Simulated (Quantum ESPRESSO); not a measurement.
## GaAs: pressure against volume, fitted and tested on a withheld row

System: GaAs, 1 Ga and 1 As in the cell, space group F-43m. From the study “GaAs (F-43m): a volume series of phonon spectra”.

Method: DFT PBE+D3(BJ), scalar-relativistic, plane waves, GBRV ultrasoft pseudopotentials (Quantum ESPRESSO 7.5). Settings shared by all rows: cutoff 45 Ry, 12×12×12 k-mesh, fixed occupations, SCF threshold 1.00e-12 Ry. The q-mesh is coarse, and the expansion can converge slowly with it. The printed pressures lie 0.41 GPa below −dE/dV of the same runs on average, in a series that spans 5.3 GPa: energy and stress disagree, as they do when the basis is incomplete, so the pressures are not converged.

Each row is one run; the cell is scaled evenly and the fractional positions agree within 0.0002.

Computed values, one withheld (times on 8 MPI ranks of AMD EPYC 9B45 (Zen 5), shared host):

```tsv
volume (Å³/atom)	pressure (GPa)	time
22.125	2.274	4.5 s
22.468	?	4.2 s
22.81	0.012	4.2 s
23.152	-0.982	4.4 s
23.494	-1.895	4.4 s
23.95	-2.997	4.4 s
```

Q: What pressure should the row at volume = 22.468 Å³/atom hold? Fit a suitable law to the other rows.

**Law.** The bulk modulus is B = −dP/d ln V, and it changes with volume, so the pressure is fitted as a parabola in u = ln(V/23.152). In symbols, P = c0 + c1 u + c2 u², with pressure in GPa.

**Fit.** Least squares on 5 rows gives c0 = -0.98257, c1 = -64.6871 and c2 = 155.819.

```tsv
volume (Å³/atom)	u	computed	fit	computed − fit
22.125	-0.045373	2.274	2.2733	0.0007
22.81	-0.014882	0.012	0.0146	-0.0026
23.152	0	-0.982	-0.9826	0.0006
23.494	0.014664	-1.895	-1.8976	0.0026
23.95	0.033887	-2.997	-2.9957	-0.0013
```

At V = 23.152, where u = 0, the slope gives B = −dP/d ln V = 64.7 GPa. The fit crosses zero pressure at u = -0.0147, V = 22.81 Å³/atom.

**Prediction.** At volume = 22.468 Å³/atom, u = -0.029989, so the law predicts 1.0975 GPa. The computed value is 1.095 GPa, 0.0025 below the prediction (0.2 % of it). The row lies between fitted rows, so this is an interpolation. The miss is 1.4 times the rms residual of the fit, 0.0018.

[Logs are printed without paths, hosts, clocks, repeated set-up lines and the standing remarks that a program may print on its own settings, such as how far it seeks lower states.]

[Hosts, paths, dates, database ids (printed as entryN), source tags and the programs' standing remarks are cut or masked in the printed files.]

[A step with changed settings may run another functional than the one named; its input shows which.]
